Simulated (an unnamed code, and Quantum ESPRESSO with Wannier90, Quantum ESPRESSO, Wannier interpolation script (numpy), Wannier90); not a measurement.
**Do two codes agree on the Hall response of ZrAu2?**

Aim: run one cell of ZrAu2 through two programs and see how far the Hall conductivities agree.

Program: unnamed code, and Quantum ESPRESSO with Wannier90. Level of theory: PBEsol, plane waves, spinors with spin–orbit coupling; Wannier interpolation. Results are calculated unless marked as measured.

Report form: the programs' logs are mostly left out.

### Step 1. Starting point

It takes space group I4/mmm (No. 139, tetragonal). Conventional cell: a = 3.570 Å, b = 3.570 Å, c = 8.831 Å, α = 90.00°, β = 90.00°, γ = 90.00°. Zr has 10 Au at 2.93 Å nearest. Au has 5 Au at 2.91 to 2.97 Å and 5 Zr at 2.93 Å nearest. Farther neighbours are not listed.

The cell is taken from the Materials Project. The cell comes from a database of computed structures and need not be a phase that has been made.

### Step 2. Self-consistent run, the unnamed code

Without spin–orbit coupling the spin Hall conductivity of a non-magnetic crystal vanishes, so the run uses two-component states. It also sets the energy scale for the windows of the Wannier step. A path through the zone is solved too, as a test for the model.

input.yaml

```yaml
crystal:
  lattice:
    - [-1.78522135, 1.78522135, 4.41547012]
    - [1.78522135, -1.78522135, 4.41547012]
    - [1.78522135, 1.78522135, -4.41547012]
  atoms:
    - { symbol: Zr, position: [0.0, 0.0, 0.0] }
    - { symbol: Au, position: [0.66831812, 0.66831812, 0.0] }
    - { symbol: Au, position: [0.33168188, 0.33168188, 0.0] }
kpoints:
  mp_grid: { grid: [8, 8, 8] }
  band_path:
    path:
      - [0.0, 0.0, 0.0]
      - [0.0, 0.0, 0.5]
      - [0.25, 0.25, 0.25]
      - [0.0, 0.5, 0.0]
      - [0.0, 0.0, 0.0]
      - [0.5, 0.5, -0.5]
    npoints: 15
scf:
  occupations: { method: fermi_dirac, width: 0.05 }
  n_extra_bands: 30
  max_iter: 120
hamiltonian:
  xc: pbesol
magnetization:
  noncollinear: true
  spin_orbit: true
output:
  write_bands: true
  eigenvalues: true
checkpoint:
  write: ck
```

Run with:

```console
$ dft run input.yaml --threads 4 --pin off --max-ram 9216MiB --backend cpu --events-out ev --progress --plain --runs-dir out
```

Run time: 34 s. Hardware: 4 threads of Arm Neoverse V1, shared host; peak memory 0.84 GiB.

This step gave:

```yaml
fermi_energy: 18.84 eV
```

The run, held to time reversal, converged; its Fermi energy lies at 18.84 eV on this program's zero.

### Step 3. Overlaps and projections

The dense sums are done on a tight-binding model made from this coarse mesh. The frozen window covers the Fermi energy, where the model has to be best; the outer window reaches high to give the trial orbitals states to project on.

Trial orbitals: Zr 5s, Zr 5p, Zr 4d, Au 6s, Au 6p and Au 5d (54 spinor functions). The windows are counted from the Fermi energy of the run before: outer to 35.2 eV above it, frozen to 3.0 eV.

input.yaml, the sections that differ from step 2:

```yaml
kpoints:
  mp_grid: { grid: [8, 8, 8] }
checkpoint:
  read: ck
output:
  wannier:
    kmesh: [5, 5, 5]
    projections:
      - { species: Zr, l: s, shell: 5 }
      - { species: Zr, l: p, shell: 5 }
      - { species: Zr, l: d, shell: 4 }
      - { species: Au, l: s, shell: 6 }
      - { species: Au, l: p, shell: 6 }
      - { species: Au, l: d, shell: 5 }
    seedname: w
    disentanglement:
      window: [9.41, 54.08]
      frozen_window: [9.41, 21.84]
      conv_tol: 1.0e-07
      mix: 1.0
    minimise: true
    conv_tol: 1.0e-05
    max_iter: 1500
    write_tb: true
# crystal, scf, hamiltonian, magnetization: as in step 2
```

Wall time 2.5 min (4 threads); peak memory 2.2 GiB; 8.7 min of CPU time.

This step gave:

```yaml
gauge_invariant_spread: 49.75 Å²
total_spread: 60.64 Å²
line_searches_of_the_spread: 57
subspace_iterations: 184
mean_miss_of_frozen_states_between_mesh_points: 0.002096 eV
```

### Step 4. Berry-phase sums

Now the model is summed over the zone. Several meshes show the convergence; the finer ones use the symmetry of the state to skip equivalent points.

A script picks the subspace from the projections, lowers the spread by a short descent, and takes spin and orbital operators from the orthonormalised projections. Pairs of states closer than 0.02 eV are damped in the spin and orbital sums (the key broadening serves the optics alone). Meshes are rounded to multiples of the Wannier mesh, and the results are averaged over the point group, which imposes its zeros and equalities. The tops of the windows are set anew from the energies on the Wannier mesh. 

berry.in

```
seed = w
model = projections
fermi_energy = 18.84267
temperature = 300
threads = 4
electrons = 26
meshes = 15 15 15  35 35 35  50 50 50
reduce_mesh = true
outer_window = 9.41 53.75
frozen_window = 9.41 21.84
subspace_iterations = 15
spread_steps = 150
start = atomic
broadening = 0.1
bands_file = bands.tsv
path = 0 0 0  0 -0 0.5  0.25 0.25 0.25  -0 0.5 0  0 0 0  0.5 0.5 -0.5
check_window = 1.5
```

Run with:

```console
$ python berry.py berry.in
```

The job ended after 3 min (4 threads; peak memory 1.6 GiB).

The model follows the run's bands within 1.5 eV of the Fermi energy to 9.3 meV r.m.s. and 41 meV at worst, inside the 50 and 400 meV that were set as limits.

On the meshes from coarse to fine the spin Hall component z:xy at 300 K reads 97, 84 and 87 (hbar/e) S/cm. The last step changes it by about 3 %.

T = 300 K, mesh [50, 50, 50]. The spin Hall conductivity by shift of the Fermi energy, zero at the neutral filling; values in (hbar/e) S/cm:

```
shift of the Fermi energy (eV)  z:xy   x:yz   y:zx
                         -1.50   124    549    541
                         -1.40   108    635    634
                         -1.35   103    621    622
                         -1.25  98.9    479    477
                         -1.20  98.5    385    382
                         -1.10  94.7    267    263
                         -1.00  89.9    209    204
                         -0.95  87.4    188    184
                         -0.85  83.9    156    153
                         -0.75  81.7    129    128
                         -0.70  81.5    116    116
                         -0.60  81.2   95.8   95.7
                         -0.55  81.1   87.3   88.2
                         -0.45  85.7   72.9     75
                         -0.35   122   60.5   65.1
                         -0.30   184   56.9   62.1
                         -0.20   203   99.8    101
                         -0.10  49.6    130    133
                         -0.05  42.5    107    117
                          0.00    87   53.9   73.6
                          0.05   137    8.4   25.8
                          0.10   156   -6.2    2.8
                          0.20   180  -23.1  -29.2
                          0.30   194    7.2  -24.9
                          0.35   193   23.5  -19.1
                          0.45   170   57.2     -2
                          0.55   144    112     47
                          0.60   140    143   78.4
                          0.70   166    184    121
                          0.75   209    170    111
                          0.85   294   92.2   33.5
                          0.95   429   46.9   11.7
                          1.00   705     82   32.5
                          1.10  1295    264    159
                          1.20  1374    367    284
                          1.25  1206    421    347
                          1.35   758    356    278
                          1.40   506    304    218
                          1.50  29.4    257    184
```

### Step 5. SCF on spinors, Quantum ESPRESSO

The second program starts from the same cell.

scf.in

```
&control
  calculation = 'scf', prefix = 'w', outdir = './tmp', pseudo_dir = './pseudo'
/
&system
  ibrav = 0, nat = 3, ntyp = 2
  ecutwfc = 65
  occupations = 'smearing', smearing = 'fd', degauss = 0.003675
  nbnd = 81
  noncolin = .true., lspinorb = .true.
/
&electrons
  conv_thr = 1e-09, mixing_beta = 0.4, mixing_mode = 'plain', electron_maxstep = 100
/
CELL_PARAMETERS angstrom
 -1.78522135 1.78522135 4.41547012
 1.78522135 -1.78522135 4.41547012
 1.78522135 1.78522135 -4.41547012
ATOMIC_SPECIES
 Zr 1.0 Zr.upf
 Au 1.0 Au.upf
ATOMIC_POSITIONS crystal
 Zr 0.00000000 0.00000000 0.00000000
 Au 0.66831812 0.66831812 0.00000000
 Au 0.33168188 0.33168188 0.00000000
K_POINTS automatic
 8 8 8 0 0 0
```

Run with:

```console
$ OMP_NUM_THREADS=1 mpirun -n 4 pw.x -nk 4 -in scf.in > scf.out
```

Numbers from this step:

* Fermi energy: 18.92 eV

The run, held to time reversal, converged; its Fermi energy lies at 18.92 eV on this program's zero.

### Step 6. Non-self-consistent run

This interface needs every point of a uniform mesh, without symmetry, and many empty states for the outer window.

nscf.in

```
&control
  calculation = 'nscf', prefix = 'w', outdir = './tmp', pseudo_dir = './pseudo', verbosity = 'low'
/
&system
  ibrav = 0, nat = 3, ntyp = 2
  ecutwfc = 65
  occupations = 'smearing', smearing = 'fd', degauss = 0.003675
  nbnd = 134
  noncolin = .true., lspinorb = .true.
  nosym = .true., noinv = .true.
/
&electrons
  conv_thr = 1e-09, mixing_beta = 0.4, mixing_mode = 'plain', electron_maxstep = 100, diago_full_acc = .true.
/
CELL_PARAMETERS angstrom
 -1.78522135 1.78522135 4.41547012
 1.78522135 -1.78522135 4.41547012
 1.78522135 1.78522135 -4.41547012
ATOMIC_SPECIES
 Zr 1.0 Zr.upf
 Au 1.0 Au.upf
ATOMIC_POSITIONS crystal
 Zr 0.00000000 0.00000000 0.00000000
 Au 0.66831812 0.66831812 0.00000000
 Au 0.33168188 0.33168188 0.00000000
K_POINTS crystal
125
 0.0000000000 0.0000000000 0.0000000000 0.00800000
 0.0000000000 0.0000000000 0.2000000000 0.00800000
 0.0000000000 0.0000000000 0.4000000000 0.00800000
 ... (the rest of the uniform mesh)
```

Run with:

```console
$ OMP_NUM_THREADS=1 mpirun -n 4 pw.x -nk 4 -in nscf.in > nscf.out
```

### Step 7. The interface to Wannier90

Overlaps between neighbouring points give spreads and the position operator; the spin matrices serve the spin current.

pw2wan.in

```
&inputpp
  outdir = './tmp', prefix = 'w', seedname = 'w'
  write_mmn = .true., write_amn = .true., write_spn = .true., spn_formatted = .true.
/
```

Run with:

```console
$ OMP_NUM_THREADS=1 mpirun -n 4 pw2wannier90.x -in pw2wan.in > pw2wannier90.out
```

### Step 8. Wannier90

The subspace is chosen for smoothness across the zone with the frozen states kept; with no localisation steps the functions are the projections of the trial orbitals on that subspace.

w.win

```
num_wann = 54
num_bands = 110
exclude_bands = 1-24
dis_win_max = 55.0
dis_froz_max = 21.92
dis_num_iter = 100
dis_conv_tol = 1e-7
dis_mix_ratio = 0.8
num_iter = 0
conv_tol = 1e-6
conv_window = 4
num_print_cycles = 50
guiding_centres = true
spinors = true
spn_formatted = true
write_u_matrices = true
begin projections
f=0.000000,0.000000,0.000000:s;p;d
f=0.668318,0.668318,0.000000:s;p;d
f=0.331682,0.331682,0.000000:s;p;d
end projections
begin unit_cell_cart
ang
 -1.78522135 1.78522135 4.41547012
 1.78522135 -1.78522135 4.41547012
 1.78522135 1.78522135 -4.41547012
end unit_cell_cart
begin atoms_frac
Zr 0.00000000 0.00000000 0.00000000
Au 0.66831812 0.66831812 0.00000000
Au 0.33168188 0.33168188 0.00000000
end atoms_frac
mp_grid = 5 5 5
begin kpoints
 0.0000000000 0.0000000000 0.0000000000
 0.0000000000 0.0000000000 0.2000000000
 0.0000000000 0.0000000000 0.4000000000
 ... (the rest of the uniform mesh)
end kpoints
```

Run with:

```console
$ OMP_NUM_THREADS=1 mpirun -n 4 wannier90.x w > wannier90.out
```

Wannier90's subspace iteration was stopped at its cap, which is common practice; the check of the interpolation is the first test of the model.

This step gave:

```
gauge-invariant spread : 49.21 Å²
diagonal spread        : 0.001758 Å²
off-diagonal spread    : 36.31 Å²
total spread           : 85.52 Å²
```

Interpolated by postw90 (geninterp) along a path through the zone, the model misses the run's bands near the Fermi energy by 15 meV r.m.s. (76 meV at most).

### Step 9. Berry-phase sums

The same sums are made on Wannier90's model.

A script takes Wannier90's subspace and gauge as they are, with no iterations of its own, and reads the exact spin matrices. Pairs of states closer than 0.02 eV are damped in the spin and orbital sums (the key broadening serves the optics alone). Meshes are rounded to multiples of the Wannier mesh, and the results are averaged over the point group, which imposes its zeros and equalities. 

berry.in

```
seed = w
model = wannier90
reduce_mesh = true
fermi_energy = 18.92236
temperature = 300
threads = 4
electrons = 26
meshes = 15 15 15  35 35 35  50 50 50
outer_window = 9.44 55.0
frozen_window = 9.44 21.92
broadening = 0.05
```

Run with:

```console
$ python berry.py berry.in
```

Wall time 81 s (4 threads); peak memory 1.1 GiB; 4.7 min of CPU time.

The model follows the run's bands within 1.5 eV of the Fermi energy to 15 meV r.m.s. and 76 meV at worst, inside the 50 and 400 meV that were set as limits.

On the meshes from coarse to fine the spin Hall component z:xy at 300 K reads 100, 88 and 90 (hbar/e) S/cm. The last step changes it by about 3 %.

### Step 10. Side by side

Potentials: PAW in the unnamed code, norm-conserving in Quantum ESPRESSO. Cutoffs 420 and 884.4 eV, self-consistent meshes 8×8×8 and 8×8×8, smearing 0.05 and 0.05 eV.

```csv
quantity,unnamed code,Quantum ESPRESSO
spin Hall conductivity ((hbar/e) S/cm),87,90
"miss along the path near the Fermi energy, r.m.s. (eV)",0.009331,0.0152
```

The runs together, line z:xy. Spin Hall conductivity, z:xy against shift of the Fermi energy, zero at the neutral filling; values in (hbar/e) S/cm:

```csv
shift of the Fermi energy (eV),unnamed code,Quantum ESPRESSO
-1.50,124,118
-1.40,108,102
-1.35,103,98.1
-1.25,98.9,94.9
-1.20,98.5,94.3
-1.10,94.7,90.1
-1.00,89.9,84.8
-0.95,87.4,82.4
-0.85,83.9,78.6
-0.75,81.7,76.4
-0.70,81.5,76.2
-0.60,81.2,75.9
-0.55,81.1,75.9
-0.45,85.7,80.5
-0.35,122,116
-0.30,184,179
-0.20,203,205
-0.10,49.6,47.9
-0.05,42.5,42
0.00,87,90.5
0.05,137,143
0.10,156,160
0.20,180,181
0.30,194,194
0.35,193,193
0.45,170,171
0.55,144,144
0.60,140,140
0.70,166,167
0.75,209,211
0.85,294,303
0.95,429,447
1.00,705,734
1.10,1295,1312
1.20,1374,1364
1.25,1206,1188
1.35,758,753
1.40,506,502
1.50,29.4,7
```

### Step 11. Results

| Quantity | Value |
| --- | --- |
| spin Hall conductivity, the unnamed code | 87 (hbar/e) S/cm |
| spin Hall conductivity, Quantum ESPRESSO | 90 (hbar/e) S/cm |

**Reading.** The spin Hall conductivities, 87 and 90, differ by 3.3 % of the larger. In doubt for the unnamed code: the spin Hall value (not converged in the mesh). In doubt for Quantum ESPRESSO: the spin Hall value (not converged in the mesh). Over the scan the two curves (z:xy) lie furthest apart at a shift of 1.00 eV (705 against 734), which is 2.0 % of the larger curve's peak. Both models are summed by one script on like meshes, so this tests the states and the Wannier functions, not the sum. The spin operators differ too: projected for the unnamed code, exact for Quantum ESPRESSO. Only the intrinsic part is computed; wherever there are carriers, scattering adds side-jump and skew parts of either sign. The cell comes from a database of computed structures and need not be a phase that has been made.

[Logs and program files are shortened in this print: banners, set-up blocks, solver, clock and traceback lines can be left out without a mark of their own.]

[Logs are printed without paths, hosts, clocks, repeated set-up lines and the standing remarks that a program may print on its own settings, such as how far it seeks lower states.]

[Hosts, paths, dates, database ids (printed as entryN), source tags and the programs' standing remarks are cut or masked in the printed files.]

[Where a cell is said to come from a database of computed structures, the database is the Materials Project.]

[Lattice constants of own cells that a recipe calls measured were typed without a cited source.]

[This study's Quantum ESPRESSO runs used version 7.5.]
